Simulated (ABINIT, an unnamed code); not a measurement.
# A GW chain in ABINIT: HgO (P3_121), part 2 of 3

Wanted: ground state, empty states, screening and self-energy for HgO (P3_121).

ABINIT 10.8.3; PBEsol and many-body steps on it, plane waves. Known limits of the many-body steps: not at the basis limit; d shell near the gap, gap tends to lie low; no spin-orbit coupling; coarse k mesh.

So far. Step 2 (Ground state): The gap is indirect, with the least direct gap 0.14 eV higher.

## Step 3: Bands along the symmetry lines

Level of this step: DFT, PBEsol, plane waves, norm-conserving pseudopotentials (ABINIT).

The cheap functional maps the bands first; the places of the edges decide which points the dearer methods must see.

run.abi reads:

```
acell 3*1.0 Angstrom
rprim 
  3.614986260917 0.000000000021 0.000000000000
  -1.807493130477 3.130669936275 0.000000000000
  0.000000000000 0.000000000000 8.835367634000
ntypat 2
znucl 80 8
natom 6
typat 1 1 1 2 2 2
xred 
  0.240272300000 0.240272300000 0.500000000000
  0.000000000000 0.759727700000 0.166666666667
  0.759727700000 -0.000000000000 0.833333333333
  0.540606440000 0.540606440000 0.000000000000
  0.000000000000 0.459393560000 0.666666666667
  0.459393560000 -0.000000000000 0.333333333333
pp_dirpath "pseudos"
pseudos "Hg.upf, O.upf"
ecut 36
iscf -2
irdden 1
kptopt 0
nkpt 75
kpt 
  0.00000000 0.00000000 0.00000000
  0.06250000 0.00000000 0.00000000
  0.12500000 0.00000000 0.00000000
  0.18750000 0.00000000 0.00000000
  0.25000000 0.00000000 0.00000000
  0.31250000 0.00000000 0.00000000
  0.37500000 0.00000000 0.00000000
  0.43750000 0.00000000 0.00000000
  0.50000000 0.00000000 0.00000000
  0.47916667 0.04166667 0.00000000
  0.45833333 0.08333333 0.00000000
  0.43750000 0.12500000 0.00000000
  0.41666666 0.16666666 0.00000000
  0.39583333 0.20833333 0.00000000
  0.37500000 0.25000000 0.00000000
  0.35416666 0.29166666 0.00000000
  0.33333333 0.33333333 0.00000000
  0.29166666 0.29166666 0.00000000
  0.25000000 0.25000000 0.00000000
  0.20833333 0.20833333 0.00000000
  0.16666666 0.16666666 0.00000000
  0.12500000 0.12500000 0.00000000
  0.08333333 0.08333333 0.00000000
  0.04166667 0.04166667 0.00000000
  0.00000000 0.00000000 0.00000000
  0.00000000 0.00000000 0.06250000
  0.00000000 0.00000000 0.12500000
  0.00000000 0.00000000 0.18750000
  0.00000000 0.00000000 0.25000000
  0.00000000 0.00000000 0.31250000
  0.00000000 0.00000000 0.37500000
  0.00000000 0.00000000 0.43750000
  0.00000000 0.00000000 0.50000000
  0.06250000 0.00000000 0.50000000
  0.12500000 0.00000000 0.50000000
  0.18750000 0.00000000 0.50000000
  0.25000000 0.00000000 0.50000000
  0.31250000 0.00000000 0.50000000
  0.37500000 0.00000000 0.50000000
  0.43750000 0.00000000 0.50000000
  0.50000000 0.00000000 0.50000000
  0.47916667 0.04166667 0.50000000
  0.45833333 0.08333333 0.50000000
  0.43750000 0.12500000 0.50000000
  0.41666666 0.16666666 0.50000000
  0.39583333 0.20833333 0.50000000
  0.37500000 0.25000000 0.50000000
  0.35416666 0.29166666 0.50000000
  0.33333333 0.33333333 0.50000000
  0.29166666 0.29166666 0.50000000
  0.25000000 0.25000000 0.50000000
  0.20833333 0.20833333 0.50000000
  0.16666666 0.16666666 0.50000000
  0.12500000 0.12500000 0.50000000
  0.08333333 0.08333333 0.50000000
  0.04166667 0.04166667 0.50000000
  0.00000000 0.00000000 0.50000000
  0.50000000 0.00000000 0.50000000
  0.50000000 0.00000000 0.43750000
  0.50000000 0.00000000 0.37500000
  0.50000000 0.00000000 0.31250000
  0.50000000 0.00000000 0.25000000
  0.50000000 0.00000000 0.18750000
  0.50000000 0.00000000 0.12500000
  0.50000000 0.00000000 0.06250000
  0.50000000 -0.00000000 0.00000000
  0.33333333 0.33333333 0.50000000
  0.33333333 0.33333333 0.43750000
  0.33333333 0.33333333 0.37500000
  0.33333333 0.33333333 0.31250000
  0.33333333 0.33333333 0.25000000
  0.33333333 0.33333333 0.18750000
  0.33333333 0.33333333 0.12500000
  0.33333333 0.33333333 0.06250000
  0.33333333 0.33333333 0.00000000
istwfk *1
nband 46
nbdbuf 2
tolwfr 1e-08
nstep 40
prtwf 0
prtvol 0
indata_prefix "in"
outdata_prefix "out"
tmpdata_prefix "tmp"
```

Started as:

```console
$ OMP_NUM_THREADS=1 mpirun -n 8 abinit run.abi > log
```

Numbers of over 12 decimals in the logs are rounded to 6 here.

What it wrote:

```text
.Version 10.8.3 of ABINIT. v10.8.2 released Aug 2026.

 Symmetries : space group P3_1 2 1 (#152); Bravais hP (primitive hexag.)
[... echo of the input left out ...]
== DATASET  1 ==================================================================
-   mpi_nproc: 8, omp_nthreads: 1 (-1 if OMP is not activated)

--- !DatasetInfo
iteration_state: {dtset: 1, }
dimensions: {natom: 6, nkpt: 75, mband: 46, nsppol: 1, nspinor: 1, nspden: 1, mpw: 6994, }
cutoff_energies: {ecut:  36.0, pawecutdg:  -1.0, }
electrons: {nelect:   7.80000000E+01, charge:   0.00000000E+00, occopt:   1.00000000E+00, tsmear:   1.00000000E-02, }

 Real(R)+Recip(G) space primitive vectors, cartesian coordinates (Bohr,Bohr^-1):
 R(1)=  6.8313340  0.0000000  0.0000000  G(1)=  0.1463843  0.0845150  0.0000000
 R(2)= -3.4156670  5.9161088  0.0000000  G(2)=  0.0000000  0.1690300  0.0000000
 R(3)=  0.0000000  0.0000000 16.6964251  G(3)=  0.0000000  0.0000000  0.0598931
 Unit cell volume ucvol=  6.7478460E+02 bohr^3
 Angles (23,13,12)=  9.00000000E+01  9.00000000E+01  1.20000000E+02 degrees

 getcut: wavevector=  0.0000  0.0000  0.0000  ngfft=  40  40  96
         ecut(hartree)=     36.000   => boxcut(ratio)=   2.12878

--- Pseudopotential description ------------------------------------------------
- Hg Generated using ONCVPSP code by D. R. Hamann
- 80.00000  20.00000  180301                  znucl, zion, pspdat
12 -116133 3 -1 1246                          pspcod,pspxc,lmax,lloc,mmax
     nproj     2     2     2     1
  pspatm : epsatm=   30.52476987
         --- l  ekb(1:nproj) -->
             0   15.280580    2.063595
             1   11.999965    1.374025
             2    2.245749    0.205661
             3    0.961656
 pspatm: atomic psp has been read  and splines computed

- O Generated using ONCVPSP code by D. R. Hamann
-  8.00000   6.00000  180301                  znucl, zion, pspdat
12 -116133 2 -1 936                           pspcod,pspxc,lmax,lloc,mmax
     nproj     2     2     1     0
  pspatm : epsatm=    6.22910120
         --- l  ekb(1:nproj) -->
[...]
2   -1.335834
 pspatm: atomic psp has been read  and splines computed

--------------------------------------------------------------------------------

================================================================================
 prteigrs : about to open file out_EIG
 Non-SCF case, kpt    1 (  0.00000  0.00000  0.00000), residuals and eigenvalues=
  9.54E-09  7.03E-09  8.54E-09  2.27E-09  5.99E-09  1.72E-09  2.95E-09  9.85E-10
  3.64E-09  1.05E-09  5.43E-09  3.30E-09  3.40E-09  1.24E-09  3.74E-09  5.75E-09
  9.26E-09  8.71E-09  4.08E-09  6.93E-09  5.63E-09  2.79E-09  1.07E-09  3.58E-09
[...]
1.77E-09  6.23E-09  9.31E-09  1.65E-09  1.90E-05  3.36E-04
 -3.9679E+00 -3.9679E+00 -3.9679E+00 -2.0718E+00 -2.0718E+00 -2.0715E+00
[...]
4.5915E-01  4.6319E-01  5.5222E-01  5.9545E-01
[...]
Non-SCF case, kpt   74 (  0.33333  0.33333  0.06250), residuals and eigenvalues=
[...]
Non-SCF case, kpt   75 (  0.33333  0.33333  0.00000), residuals and eigenvalues=
[...]
--- !ResultsGS
iteration_state: {dtset: 1, }
comment   : Summary of ground state results
lattice_vectors:
- [  6.8313340,   0.0000000,   0.0000000, ]
- [ -3.4156670,   5.9161088,   0.0000000, ]
- [  0.0000000,   0.0000000,  16.6964250, ]
lattice_lengths: [   6.83133,    6.83133,   16.69643, ]
lattice_angles: [ 90.000,  90.000, 120.000, ] # degrees, (23, 13, 12)
lattice_volume:   6.7478460E+02
convergence: {deltae:  0.000E+00, res2:  0.000E+00, residm:  9.986E-09, diffor:  0.000E+00, }
etotal    :  -5.48942852E+02
entropy   :   0.00000000E+00
fermie    :   2.05032853E-01
cartesian_stress_tensor: null
pressure_GPa: null
xred      :
- [  2.4027E-01,   2.4027E-01,   5.0000E-01, Hg]
- [  3.2251E-18,   7.5973E-01,   1.6667E-01, Hg]
- [  7.5973E-01,   3.2382E-17,   8.3333E-01, Hg]
- [  5.4061E-01,   5.4061E-01,   0.0000E+00,  O]
- [  3.2251E-18,   4.5939E-01,   6.6667E-01,  O]
- [  4.5939E-01,   3.2382E-17,   3.3333E-01,  O]
cartesian_forces: null
force_length_stats: {min: null, max: null, mean: null, }

 Integrated electronic density in atomic spheres:
 ------------------------------------------------
 Atom  Sphere_radius  Integrated_density
[...]
================================================================================

 ----iterations are completed or convergence reached----

 Mean square residual over all n,k,spin=   47.486E-10; max=  99.863E-10
 reduced coordinates (array xred) for    6 atoms
[...]
0.000000000000      0.459393560000      0.666666666667
       0.459393560000      0.000000000000      0.333333333333

 cartesian coordinates (angstrom) at end:
[...]
5     -0.830351     1.438210     5.890245
    6      1.660701     9.65e-12     2.945123
 length scales=  1.889726125908  1.889726125908  1.889726125908 bohr
              =  1.000000000000  1.000000000000  1.000000000000 angstroms
 prteigrs : about to open file out_EIG
 Eigenvalues (hartree) for nkpt=  75  k points:
 kpt#   1, nband= 46, wtk=  1.00000, kpt=  0.0000  0.0000  0.0000 (reduced coord)
[...]
kpt#   2, nband= 46, wtk=  1.00000, kpt=  0.0625  0.0000  0.0000 (reduced coord)
[...]
kpt#   3, nband= 46, wtk=  1.00000, kpt=  0.1250  0.0000  0.0000 (reduced coord)
[...]
kpt#  74, nband= 46, wtk=  1.00000, kpt=  0.3333  0.3333  0.0625 (reduced coord)
[...]
0.36914    0.37080    0.41700    0.42025    0.42518    0.48250
 kpt#  75, nband= 46, wtk=  1.00000, kpt=  0.3333  0.3333  0.0000 (reduced coord)
[...]
0.02386    0.02386    0.02601    0.02765    0.02765    0.03773    0.10091    0.10372
   0.10503    0.10503    0.13004    0.13004    0.16995    0.18399    0.18399    0.35852
   0.36996    0.36996    0.41711    0.42254    0.42254    0.48633

== END DATASET(S) ==============================================================
================================================================================

 -outvars: echo values of variables after computation  --------
            nband          46
             nkpt          75
          spgroup         152
 [... the other variables as echoed above ...]

 Calculation completed.
```

This step gave:

```yaml
gap: 1.211 eV
k_of_the_valence_top: 0.1875, 0, 0.5
k_of_the_conduction_bottom: 0.0625, 0, 0
least_direct_gap: 1.328 eV
```

The gap is 1.211 eV, −0.009 eV from the run before at this level.

Electronic bands along the path, in eV, zero at the top of the highest filled band:

| point | band 36 | band 37 | band 38 | band 39 | band 40 | band 41 | band 42 | band 43 |
| --- | --- | --- | --- | --- | --- | --- | --- | --- |
| Γ | -1.63 | -0.42 | -0.14 | -0.14 | 1.22 | 3.32 | 3.32 | 6.93 |
| halfway | -1.39 | -0.81 | -0.41 | -0.17 | 1.83 | 3.92 | 4.13 | 6.72 |
| M | -1.29 | -0.79 | -0.43 | -0.40 | 3.19 | 3.92 | 3.93 | 4.97 |
| halfway | -1.33 | -0.86 | -0.60 | -0.59 | 3.68 | 4.04 | 4.39 | 5.17 |
| K | -2.04 | -0.96 | -0.57 | -0.57 | 4.17 | 4.49 | 4.49 | 5.77 |
| halfway | -1.49 | -0.86 | -0.54 | -0.25 | 2.13 | 4.06 | 4.21 | 6.60 |
| Γ | -1.63 | -0.42 | -0.14 | -0.14 | 1.22 | 3.32 | 3.32 | 6.93 |
| halfway | -1.49 | -0.38 | -0.35 | -0.04 | 1.37 | 2.58 | 3.84 | 5.89 |
| A | -1.39 | -0.47 | -0.15 | -0.15 | 1.85 | 1.85 | 4.03 | 5.53 |
| halfway | -1.36 | -0.77 | -0.72 | -0.02 | 2.56 | 2.62 | 5.08 | 5.85 |
| L | -1.47 | -1.09 | -0.54 | -0.28 | 3.00 | 3.91 | 4.10 | 5.01 |
| halfway | -1.67 | -1.23 | -0.71 | -0.29 | 3.46 | 4.18 | 4.56 | 4.94 |
| H | -1.84 | -1.31 | -1.31 | -0.16 | 4.31 | 4.31 | 4.62 | 5.68 |
| halfway | -1.35 | -0.88 | -0.73 | -0.20 | 2.69 | 2.95 | 5.01 | 6.30 |
| A | -1.39 | -0.47 | -0.15 | -0.15 | 1.85 | 1.85 | 4.03 | 5.53 |
| jump to L | -1.47 | -1.09 | -0.54 | -0.28 | 3.00 | 3.91 | 4.10 | 5.01 |
| halfway | -1.36 | -0.87 | -0.64 | -0.26 | 3.15 | 3.67 | 4.26 | 4.94 |
| M | -1.29 | -0.79 | -0.43 | -0.40 | 3.19 | 3.92 | 3.93 | 4.97 |
| jump to H | -1.84 | -1.31 | -1.31 | -0.16 | 4.31 | 4.31 | 4.62 | 5.68 |
| halfway | -1.91 | -1.09 | -1.04 | -0.26 | 4.22 | 4.40 | 4.57 | 5.73 |
| K | -2.04 | -0.96 | -0.57 | -0.57 | 4.17 | 4.49 | 4.49 | 5.77 |

## Step 4: Empty states on the mesh, 3×3×2 mesh, 369 bands

The sums over transitions need many empty states on a uniform mesh; this step solves for them.

run.abi reads:

```
acell 3*1.0 Angstrom
rprim 
  3.614986260917 0.000000000021 0.000000000000
  -1.807493130477 3.130669936275 0.000000000000
  0.000000000000 0.000000000000 8.835367634000
ntypat 2
znucl 80 8
natom 6
typat 1 1 1 2 2 2
xred 
  0.240272300000 0.240272300000 0.500000000000
  0.000000000000 0.759727700000 0.166666666667
  0.759727700000 -0.000000000000 0.833333333333
  0.540606440000 0.540606440000 0.000000000000
  0.000000000000 0.459393560000 0.666666666667
  0.459393560000 -0.000000000000 0.333333333333
pp_dirpath "pseudos"
pseudos "Hg.upf, O.upf"
ecut 36
ngkpt 3 3 2
nshiftk 1
shiftk 0 0 0
kptopt 1
chksymbreak 0
iscf -2
irdden 1
istwfk *1
nband 369
nbdbuf 32
tolwfr 1e-09
nstep 60
prtvol 0
indata_prefix "in"
outdata_prefix "out"
tmpdata_prefix "tmp"
```

What it wrote:

```text
.Version 10.8.3 of ABINIT. v10.8.2 released Aug 2026.

 Symmetries : space group P3_1 2 1 (#152); Bravais hP (primitive hexag.)
[... echo of the input left out ...]
== DATASET  1 ==================================================================
-   mpi_nproc: 8, omp_nthreads: 1 (-1 if OMP is not activated)
-    --> not optimal distribution: autoparal keyword recommended in input file <--

--- !DatasetInfo
iteration_state: {dtset: 1, }
dimensions: {natom: 6, nkpt: 6, mband: 369, nsppol: 1, nspinor: 1, nspden: 1, mpw: 6976, }
cutoff_energies: {ecut:  36.0, pawecutdg:  -1.0, }
electrons: {nelect:   7.80000000E+01, charge:   0.00000000E+00, occopt:   1.00000000E+00, tsmear:   1.00000000E-02, }

 Real(R)+Recip(G) space primitive vectors, cartesian coordinates (Bohr,Bohr^-1):
 R(1)=  6.8313340  0.0000000  0.0000000  G(1)=  0.1463843  0.0845150  0.0000000
 R(2)= -3.4156670  5.9161088  0.0000000  G(2)=  0.0000000  0.1690300  0.0000000
 R(3)=  0.0000000  0.0000000 16.6964251  G(3)=  0.0000000  0.0000000  0.0598931
 Unit cell volume ucvol=  6.7478460E+02 bohr^3
 Angles (23,13,12)=  9.00000000E+01  9.00000000E+01  1.20000000E+02 degrees

 getcut: wavevector=  0.0000  0.0000  0.0000  ngfft=  40  40  96
         ecut(hartree)=     36.000   => boxcut(ratio)=   2.12878

--- Pseudopotential description ------------------------------------------------
- Hg Generated using ONCVPSP code by D. R. Hamann
- 80.00000  20.00000  180301                  znucl, zion, pspdat
12 -116133 3 -1 1246                          pspcod,pspxc,lmax,lloc,mmax
     nproj     2     2     2     1
  pspatm : epsatm=   30.52476987
         --- l  ekb(1:nproj) -->
             0   15.280580    2.063595
             1   11.999965    1.374025
             2    2.245749    0.205661
             3    0.961656
 pspatm: atomic psp has been read  and splines computed

- O Generated using ONCVPSP code by D. R. Hamann
-  8.00000   6.00000  180301                  znucl, zion, pspdat
12 -116133 2 -1 936                           pspcod,pspxc,lmax,lloc,mmax
     nproj     2     2     1     0
  pspatm : epsatm=    6.22910120
         --- l  ekb(1:nproj) -->
[...]
2   -1.335834
 pspatm: atomic psp has been read  and splines computed

--------------------------------------------------------------------------------

================================================================================
 prteigrs : about to open file out_EIG
 Non-SCF case, kpt    1 (  0.00000  0.00000  0.00000), residuals and eigenvalues=
  3.92E-10  3.38E-10  3.80E-10  3.33E-10  4.52E-10  3.61E-10  3.66E-10  2.82E-10
  4.31E-10  3.66E-10  3.83E-10  3.97E-10  7.71E-10  1.03E-10  9.25E-10  1.33E-10
  1.59E-10  2.60E-10  1.72E-10  2.53E-10  3.04E-10  2.07E-10  2.39E-10  2.11E-10
[...]
1.88E-03
 -3.9679E+00 -3.9679E+00 -3.9679E+00 -2.0718E+00 -2.0718E+00 -2.0715E+00
 -2.0659E+00 -2.0658E+00 -2.0658E+00 -2.0643E+00 -2.0643E+00 -2.0642E+00
 -4.3880E-01 -4.1507E-01 -4.1507E-01 -4.8737E-02 -4.8737E-02 -2.9026E-02
[...]
4.4887E+00  4.4988E+00  4.4989E+00  4.5408E+00  4.5410E+00  4.5549E+00
  4.5558E+00  4.5573E+00  4.5671E+00  4.5842E+00  4.5908E+00  4.5981E+00
[...]
prteigrs : prtvol=0 or 1, do not print more k-points.

--- !ResultsGS
iteration_state: {dtset: 1, }
comment   : Summary of ground state results
lattice_vectors:
- [  6.8313340,   0.0000000,   0.0000000, ]
- [ -3.4156670,   5.9161088,   0.0000000, ]
- [  0.0000000,   0.0000000,  16.6964250, ]
lattice_lengths: [   6.83133,    6.83133,   16.69643, ]
lattice_angles: [ 90.000,  90.000, 120.000, ] # degrees, (23, 13, 12)
lattice_volume:   6.7478460E+02
convergence: {deltae:  0.000E+00, res2:  0.000E+00, residm:  9.954E-10, diffor:  0.000E+00, }
etotal    :  -5.48942852E+02
entropy   :   0.00000000E+00
fermie    :   2.05032853E-01
cartesian_stress_tensor: null
pressure_GPa: null
xred      :
- [  2.4027E-01,   2.4027E-01,   5.0000E-01, Hg]
- [  3.2251E-18,   7.5973E-01,   1.6667E-01, Hg]
- [  7.5973E-01,   3.2382E-17,   8.3333E-01, Hg]
- [  5.4061E-01,   5.4061E-01,   0.0000E+00,  O]
- [  3.2251E-18,   4.5939E-01,   6.6667E-01,  O]
- [  4.5939E-01,   3.2382E-17,   3.3333E-01,  O]
cartesian_forces: null
force_length_stats: {min: null, max: null, mean: null, }

 Integrated electronic density in atomic spheres:
 ------------------------------------------------
 Atom  Sphere_radius  Integrated_density
[...]
================================================================================

 ----iterations are completed or convergence reached----

 Mean square residual over all n,k,spin=   37.355E-11; max=  99.540E-11
 reduced coordinates (array xred) for    6 atoms
[...]
0.000000000000      0.459393560000      0.666666666667
       0.459393560000      0.000000000000      0.333333333333

 cartesian coordinates (angstrom) at end:
    1      0.434291     0.752213     4.417684
    2     -1.373203     2.378457     1.472561
    3      2.746405     1.595e-11     7.362806
    4      0.977142     1.692460     0.000000
    5     -0.830351     1.438210     5.890245
    6      1.660701     9.65e-12     2.945123
 length scales=  1.889726125908  1.889726125908  1.889726125908 bohr
              =  1.000000000000  1.000000000000  1.000000000000 angstroms
 prteigrs : about to open file out_EIG
 Eigenvalues (hartree) for nkpt=   6  k points:
 kpt#   1, nband=369, wtk=  0.05556, kpt=  0.0000  0.0000  0.0000 (reduced coord)
[...]
4.46183    4.46184    4.48873    4.49882    4.49886    4.54077    4.54104    4.55494
   4.55576    4.55728    4.56712    4.58418    4.59078    4.59814    4.60279    4.60637
   4.61581
 prteigrs : prtvol=0 or 1, do not print more k-points.

== END DATASET(S) ==============================================================
================================================================================

 -outvars: echo values of variables after computation  --------
            nband         369
             nkpt           6
          spgroup         152
 [... the other variables as echoed above ...]

 Calculation completed.
```

This step gave:

```
gap                                                           : 1.331 eV
k of the valence top                                          : 0.3333, 0, 0.5
k of the conduction bottom                                    : 0, 0, 0
least direct gap                                              : 1.362 eV
k points computed                                             : 6
lowest point of the top converged band, above the valence top : 111.2540 eV
```

On this mesh the gap is 1.331 eV. The earlier step found 1.220 eV, so this mesh misses an edge.

(Continued in part 3 of 3.)

[Paths, hosts, dates, memory and timing lines, banners, echoed tables and standing remarks are left out of the program output.]

[Logs are printed without paths, hosts, clocks, repeated set-up lines and the standing remarks that a program may print on its own settings, such as how far it seeks lower states.]

[Runs of the session that timed out or met a known fault of the program may be left out.]

[Hosts, paths, dates, database ids (printed as entryN), source tags and the programs' standing remarks are cut or masked in the printed files.]

[G0W0 gaps are taken among the corrected bands and points alone; a level outside them can change the order at an edge.]

[Where the unnamed code stands beside ABINIT at settings called matched, ABINIT's density can come from a denser mesh and the files from another edition; pairs whose starting gaps differed by over 0.03 eV were left out, so agreement reads better than it is.]
